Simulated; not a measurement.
# K_i (4-fold void) in K4BeP2 (R-3m), charge 0, part 2 of 2

One charge state (0) of a self-interstitial in K4BeP2 (R-3m), run in a cell of 56 host atoms with 1 K put in.

Plane-wave PAW DFT, PBEsol; relaxation and single points of a defect supercell.

So far: Set-up; Relaxation, PBEsol.

**3. Levels and charges at this geometry**

Level of this step: plane-wave PAW DFT, PBEsol; single point of a neutral defect supercell on the structure relaxed with PBEsol.

This run also reports how far each state near the gap is spread, and the spin density at the nuclei.

File q0_M1.point/input.yaml:

```yaml
crystal:
  checkpoint: "../q0_M1.relax.run"
  host: checkpoint
basis:
  ecutwfc: 420
  xc_grid: 2
hamiltonian:
  xc: pbesol
kpoints:
  mp_grid: { grid: [1, 1, 1] }
magnetization:
  spin_polarized: true
  initial_magnetization: 1
  spin_locking: { lock_magnetization: hard }
scf:
  occupations: { method: fixed }
  max_iter: 60
output:
  forces: true
  eigenvalues: true
  charged_corrections:
    epsilon: [4.12, 4.12, 5.0]
    static_epsilon: [7.22, 7.22, 11.03]
    defect_position: [0.219634, 0.280366, 0.25]
  eigenstates: { localisation: true }
  populations: true
  efg: {}
checkpoint:
  read: "../q0_M1.relax.run"
  write: "../q0_M1.point.run"
  compress: false
  write_wavefunctions: false
  write_every: 100000
```

The run is started by

```sh
$ dft run input.yaml --threads 4 --pin off --max-ram 6594MiB --backend cpu --events-out ev --progress --plain --runs-dir out
```

Numbers of over 12 decimals in the logs are rounded to 6 here.

Log:

```text
[...]
crystal.checkpoint: the structure is that of <dir>, a `relax` run, at its step 5: its result, under pbesol at a charge of 0 e; 57 atoms read, 0 with a starting moment; crystal.structure_sha256 for this input is
[...]
Crystal: 57 atoms, lattice volume = 1751.608 Å³
Basis set: ecut = 420 eV, 34279 PW (Γ), FFT grids on a1−a3, a2−a3, a3, exchange–correlation on 150×150×240 points (8 copies of the dense FFT grid, shifted against one another)
Bands: 254, of which v1, the nominal top of the filled ones, is band 197 counted from 1 (196 counted from 0)
Symmetry: 1 space group operations
[...]
k-points: 1
[...]
Stability of the state it starts from, as read at its close in the collinear treatment: not read negative (Ritz values of 1 − χ₀K, real part plus size of imaginary part, from 0.96 to 1.2, by its mixing steps under no symmetry); [...]
Starting moments: Σ|m| = 1 μB on 57 of 57 sites; this step starts from the density that it was given
[...]
SCF iter   1: F=—  HF=-62611.188359 eV  |F-HF|=—  |Δ(HF+E_count)|=         —  Δρ=2.62e-7 (↑2.62e-7 ↓2.39e-7)  dr2=1.78e-8  dr2_m=2.53e-11  M=1.000 μB ∫|m|=1.114 μB  β_m=0.30  ethr=1.43e-11  ⟨swp⟩=3.5  Hψ=1233  notcnv=0
[...]
SCF iter   2: F=-62611.188359 eV  HF=-62611.188359 eV  |F-HF|=2.90e-9  |Δ(HF+E_count)|=  3.49e-10  Δρ=1.81e-7 (↑1.81e-7 ↓1.62e-7)  dr2=6.46e-9  dr2_m=1.49e-11  M=1.000 μB ∫|m|=1.114 μB  ethr=4.53e-12  ⟨swp⟩=2.0  Hψ=741  notcnv=0
SCF 1 converged in 2 iterations: F = -62611.188359 eV  dr2 = 6.46e-9
[...]
SCF converged after 2 iterations
[...]
Magnetization: 1.0000 μB (197.0000 up, 196.0000 down)
Absolute magnetization: 1.1175 μB (∫|ρ↑−ρ↓|, with the PAW one-centre terms)
[...]
Per-site moments (μB) at R_I (Å): [(0.00622137, 1.322273), (0.00623878, 1.323169), (0.00397344, 1.299668), [... 54 left out ...]
Free energy (F): -62611.188359 eV
[...]
Internal energy: -62611.188359 eV  (E = F + TS)
E sigma→0 (E₀):  -62611.188359 eV
Fermi energy:    4.653785 (↑ 4.653785, ↓ 3.623832) eV
[...]
--- Forces (eV/Å), atoms counted from 1 ---
  atom   1  K     -0.00007713     0.00003730     0.00075755
  atom   2  K      0.00010687    -0.00044549    -0.00125625
  [... 7 atoms left out ...]
  atom  10  K      0.00035312    -0.00162223    -0.00081928
  atom  11  K     -0.00010278     0.00139060     0.00082841
  [... 1 atom left out ...]
  atom  13  P     -0.00017259     0.00267524     0.00035415
  [... 4 atoms left out ...]
  atom  18  K      0.00106976     0.00001956     0.00127441
  [... 2 atoms left out ...]
  atom  21  P     -0.00065873     0.00015449     0.00131772
  [... 9 atoms left out ...]
  atom  31  K      0.00031195     0.00026371    -0.00054975
  [... 2 atoms left out ...]
  atom  34  P     -0.00179088    -0.00075118     0.00090969
  [... 22 atoms left out ...]
  atom  57  K     -0.00019333    -0.00086250    -0.00140035
  max |Σ_I F_I| component: 5.35e-5 eV/Å
--- PAW observables at the nuclei: V_zz in 10²¹ V/m², potentials from the cell's mean, atoms counted from 1 ---
  atom   1  K  V_zz =    +2.537568   η = 0.0029   by run symmetry: allowed
            electrostatic potential = -2062.079586 V   contact ρ = 34667.324036 e/Å³   contact ρ_s (e/Å³): all electrons +0.514104, valence +0.506701
  atom   2  K  V_zz =    +2.551900   η = 0.0024   by run symmetry: allowed
[...]
atom  10  K  V_zz =    -0.449352   η = 0.8810   by run symmetry: allowed
[...]
atom  11  K  V_zz =    -0.445402   η = 0.8841   by run symmetry: allowed
[...]
atom  13  P  V_zz =    -1.603503   η = 0.5050   by run symmetry: allowed
[...]
atom  18  K  V_zz =    -0.446898   η = 0.8568   by run symmetry: allowed
[...]
atom  21  P  V_zz =    -1.602201   η = 0.5111   by run symmetry: allowed
[...]
atom  31  K  V_zz =    -0.441862   η = 0.9294   by run symmetry: allowed
[...]
atom  34  P  V_zz =    -1.601360   η = 0.5078   by run symmetry: allowed
[...]
atom  57  K  V_zz =    +0.213411   η = 0.1241   by run symmetry: allowed
[...]
--- Band table (eV) ---
[...]
--- Löwdin populations: 57 sites ---
  site symbol       q [e]    m [muB]
     0      K      8.3777     0.0225
     1      K      8.3781     0.0226
  [... 7 atoms left out ...]
     9      K      8.3580     0.0188
    10      K      8.3580     0.0189
  [... 1 atom left out ...]
    12      P      6.5744     0.0092
  [... 4 atoms left out ...]
    17      K      8.3579     0.0189
  [... 2 atoms left out ...]
    20      P      6.5742     0.0091
  [... 9 atoms left out ...]
    30      K      8.3581     0.0188
  [... 2 atoms left out ...]
    33      P      6.5744     0.0092
  [... 22 atoms left out ...]
    56      K      8.2991     0.0098
  spilling = 0.015101 (of n_electrons = 393.000000)
```

Wall time 21 s (4 threads of Arm Neoverse V2, shared host); peak memory 2.5 GiB; 82 s of CPU time.

From eigenstates.tsv, first k-point; energies on the run's zero. The participation number counts the atoms that a state is spread over, of 57; bands count from 0.

```csv
spin,band,energy (eV),occupation,participation,largest share on,share
down,190,3.568,1.00,15.1,P7,0.14
down,191,3.568,1.00,15.1,P7,0.14
down,192,3.589,1.00,20.5,P6,0.10
down,193,3.589,1.00,20.5,P6,0.10
down,194,3.608,1.00,19.5,P34,0.07
down,195,3.624,1.00,19.2,P14,0.07
down,196,4.757,0.00,50.9,K51,0.03
down,197,5.502,0.00,39.0,K57,0.06
down,198,5.570,0.00,42.7,K9,0.03
down,199,5.570,0.00,42.7,K16,0.04
down,200,5.620,0.00,45.1,K50,0.04
up,191,3.564,1.00,15.1,P7,0.14
up,192,3.583,1.00,20.5,P6,0.10
up,193,3.583,1.00,20.5,P6,0.10
up,194,3.602,1.00,19.6,P34,0.07
up,195,3.620,1.00,19.2,P14,0.07
up,196,4.654,1.00,50.6,K51,0.03
up,197,5.395,0.00,37.8,K57,0.06
up,198,5.459,0.00,41.8,K9,0.03
up,199,5.459,0.00,41.8,K16,0.04
up,200,5.543,0.00,44.8,K50,0.05
up,201,5.768,0.00,32.0,K51,0.09
```

Under PBEsol at the zone centre alone, the highest filled state is spin up, spread over 51 of 57 atoms, and the lowest empty one, 0.10 eV above it, is spin down, spread over 51 of 57 atoms.

Valence electrons by atom (Löwdin), nearest atoms first, with the excess over far atoms of the same element, which can also hold differences between inequivalent host sites (the log counts sites from 0):

```csv
atom,distance from the centre (Å),electrons,excess
K57,0.33,8.299,-0.063
K18,3.26,8.358,-0.004
K31,3.27,8.358,-0.004
P34,3.48,6.574,-0.007
P21,3.48,6.574,-0.007
K1,3.53,8.378,0.016
K2,3.53,8.378,0.016
K10,3.54,8.358,-0.004
```

The atoms' spheres hold 0.24 of the 1 μB, none over 0.01 μB.

Isotropic hyperfine couplings from the contact spin densities (Fermi contact term with core polarisation, no dipolar part), the largest:

```csv
atom,isotope,distance from the centre (Å),contact spin density (e/Å³),A (MHz)
P49,31P,6.84,0.667,179.0
P28,31P,6.72,0.667,179.0
P42,31P,6.98,0.667,178.9
P48,31P,6.86,0.666,178.7
P27,31P,6.98,0.666,178.7
P41,31P,6.72,0.666,178.7
P6,31P,8.73,0.620,166.3
P7,31P,8.72,0.620,166.3
P20,31P,3.94,0.619,166.1
P21,31P,3.48,0.618,166.0
```

**4. One more run at this charge**

The first relaxation is repeated from another random start, with a change in its input.

File q0_M1.try1/input.yaml:

```yaml
crystal:
  lattice:
    - [2.75436286, 1.59023216, 8.3313251]
    - [-2.75436286, 1.59023216, 8.3313251]
    - [0.0, -3.18046426, 8.33132511]
  atoms:
    - { symbol: K, position: [0.62286091, 0.62286091, 0.62286091] }
    - { symbol: K, position: [0.37713909, 0.37713909, 0.37713909] }
    - { symbol: K, position: [0.79135407, 0.79135407, 0.79135407] }
    - { symbol: K, position: [0.20864593, 0.20864593, 0.20864593] }
    - { symbol: Be, position: [0.0, 0.0, 0.0] }
    - { symbol: P, position: [0.92044641, 0.92044641, 0.92044641] }
    - { symbol: P, position: [0.07955359, 0.07955359, 0.07955359] }
  supercell: [2, 2, 2]
  defects:
    - { interstitial: { symbol: K, position: [0.219634, 0.280366, 0.25] } }
basis:
  ecutwfc: 420
  xc_grid: 2
hamiltonian:
  xc: pbesol
kpoints:
  mp_grid: { grid: [1, 1, 1] }
magnetization:
  spin_polarized: true
  initial_magnetization: 1
scf:
  occupations: { method: fermi_dirac, width: 0.01 }
  max_iter: 60
output:
  forces: true
  charged_corrections:
    epsilon: [4.12, 4.12, 5.0]
    static_epsilon: [7.22, 7.22, 11.03]
    defect_position: [0.219634, 0.280366, 0.25]
relax:
  f_tol: 0.02
  max_steps: 40
  random_displacement: { seed: 6633 }
```

Log:

```text
[...]
Crystal: 57 atoms, lattice volume = 1751.608 Å³
Basis set: ecut = 420 eV, 34279 PW (Γ), FFT grids on a1−a3, a2−a3, a3, exchange–correlation on 150×150×240 points (8 copies of the dense FFT grid, shifted against one another)
Bands: 254, of which v1, the nominal top of the filled ones, is band 197 counted from 1 (196 counted from 0)
Symmetry: 1 space group operations
k-points: 1
[...]
Starting moments: Σ|m| = 1 μB on 57 of 57 sites
[...]
SCF iter   1: F=—  HF=-62615.148305 eV  |F-HF|=—  |Δ(HF+E_count)|=         —  Δρ=1.10e-2 (↑1.05e-2 ↓1.10e-2)  dr2=2.15e1  dr2_m=4.99e-3  M=1.000 μB ∫|m|=1.007 μB  β_m=1.00  ethr=3.10e-3  ⟨swp⟩=11.5  Hψ=2869  notcnv=0  defer=18
[...]
SCF iter   7: F=—  HF=-62609.695294 eV  |F-HF|=—  |Δ(HF+E_count)|=   8.98e-3  Δρ=2.16e-4 (↑1.95e-4 ↓2.16e-4)  dr2=3.73e-3  dr2_m=4.08e-5  M=0.956 μB ∫|m|=1.045 μB  β_m=0.30  ethr=4.54e-6  ⟨swp⟩=2.5  Hψ=541  notcnv=0  defer=106
[...]
spin-set hold released at iteration 7 (site moments contracting): the magnetisation degrees of freedom join the quasi-Newton model from the next iteration; the mixer history was flushed
SCF iter   8: F=—  HF=-62609.697818 eV  |F-HF|=—  |Δ(HF+E_count)|=   2.52e-3  Δρ=1.55e-4 (↑1.41e-4 ↓1.55e-4)  dr2=2.06e-3  dr2_m=2.51e-5  M=0.963 μB ∫|m|=1.056 μB  β_m=0.65  ethr=9.50e-7  ⟨swp⟩=2.0  Hψ=508  notcnv=0  defer=106
[...]
SCF iter  13: F=-62609.700765 eV  HF=-62609.700766 eV  |F-HF|=3.56e-7  |Δ(HF+E_count)|=   4.66e-7  Δρ=1.99e-6 (↑1.99e-6 ↓1.96e-6)  dr2=9.16e-7  dr2_m=7.90e-9  M=0.981 μB ∫|m|=1.098 μB  ethr=2.54e-9  ⟨swp⟩=4.0  Hψ=1071  notcnv=0
SCF 1 converged in 13 iterations: F = -62609.700765 eV  dr2 = 9.16e-7
[...]
relax step   1: F+E_penalty+E_count = -62609.70076538 eV  Δ(F+E_penalty+E_count) = +0.000e0 eV  max|allowed force component| = 2.507e0 eV/Å  Δτ_max = 0.0000 Å  (13 SCF iters, dr2 threshold 1.00e-5 eV, accepted)
[...]
relax step   2: F+E_penalty+E_count = -62610.81516858 eV  Δ(F+E_penalty+E_count) = -1.114e0 eV  max|allowed force component| = 1.172e0 eV/Å  Δτ_max = 0.1971 Å  (6 SCF iters, dr2 threshold 1.00e-4 eV, accepted)
[...]
relax step   5: F+E_penalty+E_count = -62611.18688932 eV  Δ(F+E_penalty+E_count) = -8.752e-8 eV  max|allowed force component| = 1.733e-2 eV/Å  Δτ_max = 0.0000 Å  (2 SCF iters, accepted)
[...]
relax step   6: F+E_penalty+E_count = -62611.18803324 eV  Δ(F+E_penalty+E_count) = -1.144e-3 eV  max|allowed force component| = 1.204e-2 eV/Å  Δτ_max = 0.0208 Å  (7 SCF iters, accepted)
NSCF: frozen V_eff on 1 k-points
[...]
SCF converged after 7 iterations
Magnetization: 0.9876 μB (196.9938 up, 196.0062 down)
Absolute magnetization: 1.1037 μB (∫|ρ↑−ρ↓|, with the PAW one-centre terms)
[...]
Per-site moments (μB) at R_I (Å): [(0.00614563, 1.320720), (0.00609697, 1.320095), (0.00387006, 1.297872), [... 54 left out ...]
Free energy (F): -62611.188033 eV
[...]
Internal energy: -62611.187282 eV  (E = F + TS)
E sigma→0 (E₀):  -62611.187657 eV
Entropy (-TS):   -0.000752 eV (-0.013 meV/atom)
Fermi energy:    4.705323 eV
[...]
--- Forces (eV/Å), atoms counted from 1 ---
  atom   1  K     -0.00107613     0.00080434    -0.00448136
  atom   2  K      0.00265496     0.00074879     0.00310574
  [... 7 atoms left out ...]
  atom  10  K     -0.00087397     0.00008456     0.00170231
  atom  11  K     -0.00098292    -0.00136130    -0.00270757
  [... 6 atoms left out ...]
  atom  18  K     -0.00010676     0.00036157    -0.00259056
  [... 2 atoms left out ...]
  atom  21  P     -0.00376376     0.00085404     0.00594521
  [... 9 atoms left out ...]
  atom  31  K     -0.00184696    -0.00034877    -0.00004035
  atom  32  K     -0.00149505     0.00036521    -0.00269087
  [... 1 atom left out ...]
  atom  34  P     -0.00242778    -0.00525910    -0.00247500
  [... 22 atoms left out ...]
  atom  57  K      0.00991613     0.00207102    -0.00135986
  max |Σ_I F_I| component: 3.72e-5 eV/Å
--- Band table (eV) ---
[...]
--- The result so far, ahead of a search for a lower minimum behind the relaxation; the run's own can be another ---
--- Relaxed structure (6 steps of the walk, 6 accepted, 0 SCFs on fresh bases) ---
  F+E_penalty+E_count = -62611.18803324 eV   max|allowed force component| = 1.204e-2 eV/Å
  atoms:
    - { symbol: K, position: [0.319555, 0.321155, 0.320567] }
    - { symbol: K, position: [0.178324, 0.180654, 0.179991] }
    [... 7 atoms left out ...]
    - { symbol: K, position: [0.400313, 0.402815, 0.878212] }
    - { symbol: K, position: [0.096749, 0.099003, 0.623038] }
    [... 6 atoms left out ...]
    - { symbol: K, position: [0.096391, 0.624482, 0.098026] }
    [... 2 atoms left out ...]
    - { symbol: P, position: [0.046181, 0.530421, 0.048880] }
    [... 9 atoms left out ...]
    - { symbol: K, position: [0.874979, 0.403392, 0.402972] }
    - { symbol: K, position: [0.619894, 0.099630, 0.099039] }
    [... 1 atom left out ...]
    - { symbol: P, position: [0.969541, 0.453272, 0.451959] }
    [... 22 atoms left out ...]
    - { symbol: K, position: [0.245471, 0.253815, 0.250934] }
    [... 57 atoms left out ...]
```

The job ended after 2.3 min (4 threads; peak memory 2.6 GiB; 9 min of CPU time).

The change under test: free moment. Keys that steer the run, such as step limits, occupations and the start, can differ too, as the input shows.

Step by step:

```csv
step,energy less that of the first step (eV),largest force component (eV/Å)
1,0.0000,2.5071
2,-1.1144,1.1720
3,-1.4569,0.1394
4,-1.4861,0.0173
5,-1.4861,0.0173
6,-1.4873,0.0120
```

The atoms that moved most (Å, from the sites as typed, ahead of the random displacement, the mean shift of all atoms taken out):

```csv
atom,dx,dy,dz,length
K1,-0.003,0.001,0.449,0.449
K2,-0.007,-0.001,-0.446,0.446
K57,0.294,-0.006,0.003,0.294
K31,-0.151,-0.086,-0.096,0.198
K18,-0.149,0.081,0.098,0.196
K11,-0.007,-0.158,0.096,0.185
K10,-0.008,0.150,-0.096,0.178
K17,0.116,-0.075,-0.094,0.167
```

With the change (free moment) the relaxation ends 0.000 eV above the first, level with it.

From the caveats of place-levels on the PBEsol run of this state at the zone centre alone, each cut to its opening words:

- charge 0 (1 μB): its only k-point is the zone centre, where a defect's energies can be off by tenths of an eV or more
- charge 0 (1 μB): its displacements don't fall off away from the defect: farther atoms stand 0.093 Å off the host's places

The relaxation ends 26 meV an atom lower than the displaced start, with a largest force component of 0.012 eV/Å.

**5. Results**

| Property | Result |
| --- | --- |
| charge | 0 |
| total moment | 1.00 μB, locked in the input |
| energy gained in the first finished relaxation of this state as set up | 1.37 eV, from the start as set up |
| largest displacement from the places given at the start | 0.45 Å |
| neighbours of K57 | K 3.51, K 3.52, K 3.52, K 3.52, K 3.53, K 3.53, K 3.53, K 3.53 Å |
| highest filled state at the first k-point | spin up, spread over 51 of 57 atoms |
| lowest empty state at the first k-point | 0.10 eV above it, spin down, spread over 51 of 57 atoms |

What this shows: At charge 0 the cell relaxes by 1.37 eV from its start (a figure that depends in part on that start) in its first finished relaxation; after the last one (PBEsol) atoms stand up to 0.45 Å from the places given at the start; at the first k-point the highest filled state is spread over 51 of 57 atoms and the lowest empty one lies 0.10 eV above it. place-levels (PBEsol) holds charge 0 at 1 μB, and puts (+1/0) at 0.98 eV and (0/−1) at 1.20 eV (with band filling) above the valence top, with a gap of 1.14 eV. The energy fell by 1.367 eV from the randomly displaced start; against the sites as typed, K1 ends farthest off, by 0.45 Å, once the mean shift is taken out. Under PBEsol the spin or a carrier reads as spread out; as far as it is, those hyperfine couplings shrink as the cell grows and aren't those of a centre alone. With the change (free moment) the relaxation ends 0.000 eV above the first, level with it. What this leaves open: sampling at the zone centre alone can move energies of charged and open-shell states by tenths of an eV or more in cells of this size; PBEsol makes the gap too small and tends to spread out bound carriers.

[Logs are printed without paths, hosts, clocks, repeated set-up lines and the standing remarks that a program may print on its own settings, such as how far it seeks lower states.]

[Hosts, paths, dates, database ids (printed as entryN), source tags and the programs' standing remarks are cut or masked in the printed files.]

[A defect's name tells the site on which it was built; relaxed atoms can leave that site.]

[For some hosts the program warned that the k-mesh of the response run may be too coarse for force constants and the static dielectric constant; such warnings are not shown here.]
